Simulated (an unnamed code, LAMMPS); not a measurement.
# Glassy 56SiO2-24Al2O3-8MgO-8ZnO-4BeO (mol %) (82 atoms): cheaper and dearer calculations compared

Aim: see how far forces, energy, pressure and gap of glassy 56SiO2-24Al2O3-8MgO-8ZnO-4BeO (mol %) (82 atoms) move when the settings change, and what each change costs. A setting counts as converged where the r.m.s. difference of forces stays under 1 % of the r.m.s. force.

Calculated with the unnamed code; Kohn-Sham DFT, PBE, PAW (set soft_2), plane waves.

### Step 1. Starting point

The cell holds 82 atoms: 14 Si, 12 Al, 2 Mg, 2 Zn, 1 Be and 51 O. Cell: a = 10.085 Å, b = 10.085 Å, c = 10.085 Å, α = 90.0°, β = 90.0°, γ = 90.0°. 82 atoms (14 Si, 12 Al, 2 Mg, 2 Zn, 1 Be, 51 O) placed at random at 2.66 g/cm³, melted at 4000 K for 10 ps at fixed volume with the Morse and Coulomb pair potential with partial charges (Pedone, Malavasi, Menziani, Cormack and Segre, J. Phys. Chem. B 110, 11780 (2006)). Quenched from 2000 K to 300 K at 500 K/ps and fixed volume, held 10 ps at zero pressure.

Before any run, some limits are plain. The quench rate of 500 K/ps is many orders above laboratory rates, so the cell is likely richer in defects and strain than a real sample. The starting topology of bonds comes from the classical model, and needn't be the one that DFT or experiment would give. Only the Γ point is sampled in the main run, in a cell whose shortest periodic width is 10 Å.

### Step 2. How the cell was made

A classical potential makes the cell.

This step: classical MD, Morse and Coulomb pair potential with partial charges (Pedone, Malavasi, Menziani, Cormack and Segre, J. Phys. Chem. B 110, 11780 (2006)) (LAMMPS 22 Jul 2025 - Update 4).

in.lmp reads:

```
# melt-quench of Si14Al12Mg2Zn2Be1O51
units metal
atom_style charge
boundary p p p
region box block 0 10.2477 0 10.2477 0 10.2477
create_box 6 box
mass 1 28.0850   # Si
mass 2 26.9815   # Al
mass 3 24.3050   # Mg
mass 4 65.3800   # Zn
mass 5 9.0122   # Be
mass 6 15.9990   # O
create_atoms 1 random 14 498050 NULL overlap 1.5 maxtry 2000
create_atoms 2 random 12 498057 NULL overlap 1.5 maxtry 2000
create_atoms 3 random 2 498064 NULL overlap 1.5 maxtry 2000
create_atoms 4 random 2 498071 NULL overlap 1.5 maxtry 2000
create_atoms 5 random 1 498078 NULL overlap 1.5 maxtry 2000
create_atoms 6 random 51 498085 NULL overlap 1.5 maxtry 2000
pair_style hybrid/overlay pedone 5.5 coul/long 8.0
pair_coeff * * coul/long
pair_coeff 1 6 pedone 0.340554 2.006700 2.100000 1   # Si-O
pair_coeff 2 6 pedone 0.361581 1.900442 2.164818 0.9   # Al-O
pair_coeff 3 6 pedone 0.038908 2.281000 2.586153 5   # Mg-O
pair_coeff 4 6 pedone 0.001221 3.150679 2.851850 1   # Zn-O
pair_coeff 5 6 pedone 0.239919 2.527420 1.815405 1   # Be-O
pair_coeff 6 6 pedone 0.042395 1.379316 3.618701 22   # O-O
set type 1 charge 2.4
set type 2 charge 1.8
set type 3 charge 1.2
set type 4 charge 1.2
set type 5 charge 1.2
set type 6 charge -1.2
kspace_style pppm 1.0e-4
neigh_modify delay 0 every 1 check yes
# [... 31 lines left out ...]
fix md all nvt temp 2000 300 0.2
run 1700 post no
unfix md
thermo 1666
fix md all npt temp 300 300 0.2 iso 0 0 2
run 5000 post no
unfix md
write_dump all custom glass.dump id type xs ys zs modify sort id
```

Run with:

```sh
> lmp -in in.lmp -log none -nocite
```

Numbers of over 12 decimals in the logs are rounded to 6 here.

Output:

```text
LAMMPS (22 Jul 2025 - Update 4)
Created orthogonal box = (0 0 0) to (10.2477 10.2477 10.2477)
Created 14 atoms
Created 12 atoms
Created 2 atoms
Created 2 atoms
Created 1 atoms
Created 51 atoms
PPPM initialization ...
  G vector (1/distance) = 0.38803223
  grid = 12 12 12
  estimated relative force accuracy = 4.3976829e-05
   Step          Time           Temp          PotEng         Press         Density
         0   0              0             -1.6729102      543801.71      2.6559887
        90   0.18           0             -14.914717     -34452.242      2.6559887
90 steps with 82 atoms
Minimization stats:
  Stopping criterion = energy tolerance
  Energy initial, next-to-last, final =
     -1.67291021093854  -14.9135505954532  -14.9147167241521
  Force two-norm initial, final = 271.47918 2.011717
  Iterations, force evaluations = 90 130
   Step          Time           Temp          PotEng         Press         Density
         0   0              4000          -14.914717      7114.8402      2.6559887
       500   1              1955.5666     -14.707999     -57326.712      2.6559887
      1000   2              1924.0393     -14.724591     -38407.455      2.6559887
1000 steps with 82 atoms
[... 3 lines left out ...]
      2499   4.998          4318.3619     -14.393275      10794.568      2.6559887
      3332   6.664          4245.7881     -14.38073      -53515.358      2.6559887
      4165   8.33           3528.1607     -14.388953      8948.6369      2.6559887
      4998   9.996          3934.9424     -14.410542     -2754.9356      2.6559887
      5831   11.662         3794.6154     -14.395948     -2582.0699      2.6559887
[... 1 line left out ...]
5000 steps with 82 atoms
   Step          Time           Temp          PotEng         Press         Density
[... 5 lines left out ...]
5000 steps with 82 atoms
   Step          Time           Temp          PotEng         Press         Density
[... 6 lines left out ...]
5000 steps with 82 atoms
== T2000: mean square displacement over the hold 2.05 A^2
   Step          Time           Temp          PotEng         Press         Density
[... 12 lines left out ...]
1700 steps with 82 atoms
   Step          Time           Temp          PotEng         Press         Density
[... 1 line left out ...]
     18326   36.652         319.6161      -15.036372     -6066.2191      2.7954362
     19992   39.984         291.4255      -15.032265      466.17906      2.8348419
     21658   43.316         296.86475     -15.025133      5685.5322      2.8494033
     22700   45.4           245.4265      -15.026093     -14503.929      2.7862279
5000 steps with 82 atoms
```

### Step 3. Plane-wave single point

This run is the reference for what follows, at a cutoff of 420 eV.

input.yaml reads:

```yaml
crystal:
  lattice:
    - [10.08547, 0.0, 0.0]
    - [0.0, 10.08547, 0.0]
    - [0.0, 0.0, 10.08547]
  atoms:
    - { symbol: Si, position: [0.69302, 0.27399, 0.19168] }
    - { symbol: Si, position: [0.43489, 0.186, 0.48032] }
    - { symbol: Si, position: [0.37899, 0.58495, 0.21326] }
    - { symbol: Si, position: [0.93547, 0.79, 0.02949] }
    - { symbol: Si, position: [0.11112, 0.97267, 0.37667] }
    - { symbol: Si, position: [0.23747, 0.74613, 0.97577] }
    - { symbol: Si, position: [0.89099, 0.55824, 0.23808] }
    - { symbol: Si, position: [0.31449, 0.99772, 0.80236] }
    - { symbol: Si, position: [0.6686, 0.43394, 0.92441] }
    - { symbol: Si, position: [0.19008, 0.52018, 0.77339] }
    - { symbol: Si, position: [0.70749, 0.6785, 0.57322] }
    - { symbol: Si, position: [0.67467, 0.73791, 0.87285] }
    - { symbol: Si, position: [0.66523, 0.98022, 0.50975] }
    - { symbol: Si, position: [0.30232, 0.61315, 0.51618] }
    - { symbol: Al, position: [0.90981, 0.40102, 0.6931] }
    - { symbol: Al, position: [0.96621, 0.37373, 0.3964] }
    - { symbol: Al, position: [0.60691, 0.03484, 0.8112] }
    - { symbol: Al, position: [0.23928, 0.36696, 0.34364] }
    - { symbol: Al, position: [0.64095, 0.75076, 0.30552] }
    - { symbol: Al, position: [0.36954, 0.8846, 0.50385] }
    - { symbol: Al, position: [0.68, 0.38084, 0.49069] }
    - { symbol: Al, position: [0.83739, 0.99312, 0.26373] }
    - { symbol: Al, position: [0.11416, 0.23675, 0.85914] }
    - { symbol: Al, position: [0.00382, 0.70785, 0.46495] }
    - { symbol: Al, position: [0.13653, 0.19382, 0.59368] }
    - { symbol: Al, position: [0.12769, 0.19132, 0.14427] }
    - { symbol: Mg, position: [0.62473, 0.00389, 0.06926] }
    - { symbol: Mg, position: [0.42567, 0.29526, 0.72561] }
    - { symbol: Zn, position: [0.87196, 0.12046, 0.00512] }
    - { symbol: Zn, position: [0.38092, 0.32508, 0.99055] }
    - { symbol: Be, position: [0.41003, 0.18508, 0.19359] }
    - { symbol: O, position: [0.53919, 0.36339, 0.88051] }
    - { symbol: O, position: [0.60009, 0.8716, 0.91169] }
    - { symbol: O, position: [0.76924, 0.04039, 0.41629] }
    - { symbol: O, position: [0.19905, 0.10297, 0.80132] }
    - { symbol: O, position: [0.80069, 0.15231, 0.17882] }
    - { symbol: O, position: [0.36438, 0.23348, 0.3424] }
    - { symbol: O, position: [0.55376, 0.17121, 0.1593] }
    - { symbol: O, position: [0.03059, 0.26098, 0.71221] }
    - { symbol: O, position: [0.30824, 0.19924, 0.57613] }
    - { symbol: O, position: [0.03632, 0.50949, 0.73876] }
    - { symbol: O, position: [0.40965, 0.72067, 0.50756] }
    - { symbol: O, position: [0.30626, 0.5284, 0.37192] }
    - { symbol: O, position: [0.44499, 0.08459, 0.81183] }
    - { symbol: O, position: [0.65928, 0.81987, 0.47802] }
    - { symbol: O, position: [0.77845, 0.65275, 0.30369] }
    - { symbol: O, position: [0.65235, 0.33619, 0.32867] }
    - { symbol: O, position: [0.51163, 0.65532, 0.25033] }
    - { symbol: O, position: [0.29217, 0.51106, 0.64399] }
    - { symbol: O, position: [0.90455, 0.92082, 0.11514] }
    - { symbol: O, position: [0.82824, 0.77426, 0.9128] }
    - { symbol: O, position: [0.70839, 0.11262, 0.91411] }
    - { symbol: O, position: [0.13903, 0.34443, 0.21773] }
    - { symbol: O, position: [0.30498, 0.87997, 0.91165] }
    - { symbol: O, position: [0.77962, 0.41956, 0.80502] }
    - { symbol: O, position: [0.49753, 0.03422, 0.47374] }
    - { symbol: O, position: [0.0425, 0.19454, 0.00121] }
    - { symbol: O, position: [0.00594, 0.55781, 0.35767] }
    - { symbol: O, position: [0.85833, 0.36232, 0.52779] }
    - { symbol: O, position: [0.87062, 0.40096, 0.25322] }
    - { symbol: O, position: [0.39492, 0.45178, 0.14168] }
    - { symbol: O, position: [0.70285, 0.36074, 0.06352] }
    - { symbol: O, position: [0.66532, 0.7107, 0.72244] }
    - { symbol: O, position: [0.29905, 0.16833, 0.09651] }
    - { symbol: O, position: [0.25938, 0.92019, 0.37816] }
    - { symbol: O, position: [0.92224, 0.63624, 0.10487] }
    - { symbol: O, position: [0.08777, 0.78965, 0.00411] }
    - { symbol: O, position: [0.29317, 0.69642, 0.11991] }
    - { symbol: O, position: [0.08084, 0.07319, 0.2609] }
    - { symbol: O, position: [0.54854, 0.27332, 0.56133] }
    - { symbol: O, position: [0.16302, 0.68935, 0.52834] }
    - { symbol: O, position: [0.32812, 0.91991, 0.6637] }
    - { symbol: O, position: [0.64784, 0.59528, 0.94016] }
    - { symbol: O, position: [0.23425, 0.63306, 0.86441] }
    - { symbol: O, position: [0.68086, 0.01291, 0.66324] }
    - { symbol: O, position: [0.64981, 0.53871, 0.53094] }
    - { symbol: O, position: [0.0938, 0.04651, 0.51126] }
    - { symbol: O, position: [0.11734, 0.32789, 0.45872] }
    - { symbol: O, position: [0.23501, 0.3672, 0.85298] }
    - { symbol: O, position: [0.99843, 0.84775, 0.37681] }
    - { symbol: O, position: [0.86222, 0.66439, 0.57356] }
    - { symbol: O, position: [0.6804, 0.89294, 0.23034] }
kpoints:
  mp_grid: { grid: [1, 1, 1] }
hamiltonian:
  xc: pbe
scf:
  occupations: { method: fixed }
output:
  forces: true
  stress: true
  populations: true
  dos:
    method: { smearing: { sigma: 0.15 } }
    de: 0.1
    projected: { site_lists: { Al: [Al], Be: [Be], Mg: [Mg], O: [O], Si: [Si] } }
  eigenvalues: true
  write_density: true
  write_potential: true
  volumetric_format: npy
```

Run with:

```sh
> dft run input.yaml --threads 4 --pin off --max-ram 8192MiB --backend cpu --events-out ev --progress --plain --runs-dir out
```

Output:

```text
Engine: dft, aarch64-unknown-linux-gnu
Pseudopotentials: kind: paw
Pseudopotential: Si, paw, valence charge 4, recommended cutoff 420 eV (normal), Si.paw
Pseudopotential: Al, paw, valence charge 3, recommended cutoff 420 eV (normal), Al.paw
Pseudopotential: Mg, paw, valence charge 10, recommended cutoff 420 eV (normal), Mg.paw
Pseudopotential: Zn, paw, valence charge 12, recommended cutoff 420 eV (normal), Zn.paw
Pseudopotential: Be, paw, valence charge 2, recommended cutoff 420 eV (normal), Be.paw
Pseudopotential: O, paw, valence charge 6, recommended cutoff 420 eV (normal), O.paw
Functional definition: PBE
  parameter kappa = 0.804
  parameter beta = 0.066725
  exchange = pbe_x(kappa = kappa, mu = beta*pi^2/3)
  correlation = pbe_c(beta = beta)
Crystal: 82 atoms, lattice volume = 1025.861 Å³
Basis set: ecut = 420 eV, 20005 PW (Γ), exchange–correlation on 144×144×144 points (8 copies of the dense FFT grid, shifted against one another)
Bands: 304, of which v1, the nominal top of the filled ones, is band 222 counted from 1 (221 counted from 0)
Symmetry: 1 space group operations
Space group: P1 (ITA 1), of the structure as read, at distance tolerance 1.0e-4 Å
k-points: 1
Non-local potential: Si, projectors of the file, l = 0: 2, l = 1: 2, l = 2: 2
Non-local potential: Al, projectors of the file, l = 0: 2, l = 1: 2, l = 2: 1
Non-local potential: Mg, projectors of the file, l = 0: 3, l = 1: 2, l = 2: 1
Non-local potential: Zn, projectors of the file, l = 0: 2, l = 1: 2, l = 2: 3, l = 3: 1
Non-local potential: Be, projectors of the file, l = 0: 2, l = 1: 2, l = 2: 1
Non-local potential: O, projectors of the file, l = 0: 2, l = 1: 2, l = 2: 1
PAW form: soft (Blöchl's): semilocal exchange-correlation on the pseudo side does not see the compensation charge
PAW one-centre angular grid: Si, 110 points (default); XC on 64 Gauss nodes
PAW one-centre angular grid: Al, 110 points (default); XC on 64 Gauss nodes
PAW one-centre angular grid: Mg, 110 points (default); XC on 64 Gauss nodes
PAW one-centre angular grid: Zn, 590 points (default); XC on 64 Gauss nodes
PAW one-centre angular grid: Be, 110 points (default); XC on 64 Gauss nodes
PAW one-centre angular grid: O, 110 points (default); XC on 64 Gauss nodes
Initial density: superposition of atomic densities (neutral atoms: chi_scale 0, normalization atom), corrected by the library's trained network
Initial wavefunctions: pseudopotential atomic-orbital guess
Functional: x = pbe(κ = 0.804, μ = 0.219515), c = pbe(β = 0.066725)
SCF iter   1: F=—  HF=-54953.803466 eV  |F-HF|=—  |Δ(HF+E_count)|=         —  Δρ=2.51e-3  dr2=1.09e-1  ethr=1.77e-3  ⟨swp⟩=5.0  Hψ=1099  notcnv=0  defer=79
preconditioner: auto → Resta (q_TF=auto, 2.373 Å⁻¹)  ε∞=3.3  [insulator: Δε(μ)=3.444 eV  Ē_g=15.720 eV  n_scr=250 (ndim 8)  ℏωp=24.0 eV  f_vac=0.129  ε∞_Penn≈3.3]
SCF iter   2: F=—  HF=-54953.790014 eV  |F-HF|=—  |Δ(HF+E_count)|=   1.35e-2  Δρ=1.41e-3  dr2=3.04e-2  ethr=2.45e-5  ⟨swp⟩=2.0  Hψ=515  notcnv=0  defer=80
SCF iter   3: F=—  HF=-54953.787356 eV  |F-HF|=—  |Δ(HF+E_count)|=   2.66e-3  Δρ=6.97e-4  dr2=8.28e-3  ethr=6.86e-6  ⟨swp⟩=2.0  Hψ=398  notcnv=0  defer=80
SCF iter   4: F=—  HF=-54953.785617 eV  |F-HF|=—  |Δ(HF+E_count)|=   1.74e-3  Δρ=2.32e-4  dr2=7.85e-4  ethr=1.86e-6  ⟨swp⟩=2.0  Hψ=399  notcnv=0  defer=80
SCF iter   5: F=—  HF=-54953.785551 eV  |F-HF|=—  |Δ(HF+E_count)|=   6.57e-5  Δρ=1.53e-4  dr2=2.19e-4  ethr=1.77e-7  ⟨swp⟩=2.0  Hψ=442  notcnv=0  defer=80
SCF iter   6: F=—  HF=-54953.785489 eV  |F-HF|=—  |Δ(HF+E_count)|=   6.21e-5  Δρ=5.75e-5  dr2=3.26e-5  ethr=4.94e-8  ⟨swp⟩=2.0  Hψ=403  notcnv=0  defer=76
SCF iter   7: F=—  HF=-54953.786490 eV  |F-HF|=—  |Δ(HF+E_count)|=   1.00e-3  Δρ=2.32e-5  dr2=5.58e-6  ethr=7.33e-9  ⟨swp⟩=2.0  Hψ=505  notcnv=0  defer=76
SCF iter   8: F=—  HF=-54953.786491 eV  |F-HF|=—  |Δ(HF+E_count)|=   1.38e-6  Δρ=1.05e-5  dr2=1.19e-6  ethr=1.26e-9  ⟨swp⟩=2.0  Hψ=404  notcnv=0  defer=76
SCF iter   9: F=—  HF=-54953.786492 eV  |F-HF|=—  |Δ(HF+E_count)|=   5.35e-7  Δρ=3.66e-6  dr2=1.33e-7  ethr=2.67e-10  ⟨swp⟩=2.0  Hψ=399  notcnv=0  defer=76
SCF iter  10: F=-54953.786492 eV  HF=-54953.786492 eV  |F-HF|=4.21e-9  |Δ(HF+E_count)|=   3.74e-8  Δρ=1.76e-6  dr2=2.77e-8  ethr=2.25e-11  ⟨swp⟩=20.0  Hψ=2940  notcnv=0
SCF 1 converged in 10 iterations: F = -54953.786492 eV  dr2 = 2.77e-8
  greatest PAW one-centre occupation: 1.000 electrons in one spin orbital (limit 2), on the Mg atom at site 26 (counted from 0), in its partial waves of l = 0
WARN: The input density's exchange-correlation potential varies sharply where the density is thin. Do not read a vacuum level from v_tot or v_xc, or from such a field of the output density. On a cell that repeats whose density bears no net charge and no dipole along the vacuum's axis use v_es (v_loc + v_h of the components); [...]
SCF converged after 10 iterations
Free energy (F): -54953.786492 eV
Harris-Foulkes:  -54953.786492 eV  (|F-HF|=4.21e-9)
Internal energy: -54953.786492 eV  (E = F + TS)
E sigma→0 (E₀):  -54953.786492 eV
Fermi energy:    3.932626 eV
--- Per-component energies (eV) ---
  E_band       = -2130.984594
  E_kinetic    = 10492.177623
  E_local      = -34887.173354  (includes V_loc(G=0)·N_el)
  E_nonlocal   = 4350.030600
  E_hartree    = 13404.150707
  E_xc         = -5412.909002
  E_vxc        = -6066.927195  (∫ρ·V_xc dr)
  E_paw        = -25211.995243  (= ΣΔE_a)
  E_vpaw       = -2827.522362  (= ΣTr[D̂ρ^β])
  E_aug_tail   = 0.129490  (compensation charges beyond the density's cutoff)
  E_ewald      = -17688.197312
  E_smearing   = -0.000000  (= −TS)
  E_closure    = -0.000000  (closes the sum)
  Σ components = -54953.786492   (vs F -54953.786492, Δ=0.00e0)
--- Forces (eV/Å), atoms counted from 1 ---
  atom   1  Si    -1.35634405    -1.53876000     0.56455316
  atom   2  Si     0.48118952     0.28168668    -0.00058718
  atom   3  Si    -0.53026336     2.06714720    -0.79991847
  atom   4  Si    -1.86278576    -2.84475331     1.59274589
  atom   5  Si    -0.11370559    -1.98138354     0.85540912
  atom   6  Si     0.11137766     1.50285391     1.07103909
  atom   7  Si    -0.56536022     2.02178893     0.92543788
  atom   8  Si    -0.48517708    -3.02044065    -1.34844103
  atom   9  Si     2.55101270     1.45503441    -0.51929842
  atom  10  Si    -0.92278882    -3.28220049    -1.43826972
  atom  11  Si     0.57139084     0.09249381     0.73077187
  atom  12  Si     1.96133366    -0.40239663     2.01737379
  atom  13  Si    -1.20520738     0.81100299     1.41487498
  atom  14  Si    -3.45182150    -0.07339283     0.46080336
[...]
atom  81  O      2.89894608     1.11260647    -0.87852688
  atom  82  O     -0.17098574     2.24854950    -1.61096685
  max |Σ_I F_I| component: 2.64e-5 eV/Å
--- Stress (GPa, compression-positive) ---
        7.812071       0.520001       0.405152
        0.520003       3.500377       2.783258
        0.405154       2.783259       9.247920
  P = ⅓ Tr σ = 6.8535 GPa (68.535 kbar)
--- Band table (eV) ---
  k-point 0: bands = ["-71.0496", "-69.7537", "-37.8375", "-37.8240", [... 288 levels ...], "14.2583", "14.2862", "14.3467", "14.3816", "14.4478", "14.4834", "14.5288", "14.5683", "14.6031", "14.7155", "14.7595", "14.8576"]
--- Löwdin populations: 82 sites ---
  site symbol       q [e]
     0     Si      2.2864
     1     Si      2.2909
     2     Si      2.2572
[...]
81      O      6.9870
  spilling = 0.011226 (of n_electrons = 444.000000)
```

Elapsed: 14 s, on 4 threads of Arm Neoverse V2, shared host; peak memory 1.3 GiB.

In the SCF lines HF is the Harris–Foulkes energy and dr2 the Hartree energy of the density residual, in eV; the loop may stop once dr2 is under the threshold and the program's other checks hold. Hψ counts applications of the Hamiltonian.

The program notes that the exchange-correlation potential is rough where the density is thin.

Read from the output:

```
free energy                                      : -54953.7865 eV
free energy per atom                             : -670.1681 eV/atom
SCF cycles                                       : 10
pressure                                         : 6.853 GPa
r.m.s. force component                           : 1.244 eV/Å
longest force                                    : 5.074 eV/Å
Fermi energy                                     : 3.933 eV
gap (highest filled to lowest empty level) : 3.402 eV
spilling of the projection                       : 0.01123
```

The r.m.s. force component of 1.2 eV/Å and the pressure of 6.9 GPa set the scale for the differences below.

(Part 1 of 4 ends here.)

[Logs are printed without paths, hosts, clocks, repeated set-up lines and the standing remarks that a program may print on its own settings, such as how far it seeks lower states.]

[Hosts, paths, dates, database ids (printed as entryN), source tags and the programs' standing remarks are cut or masked in the printed files.]
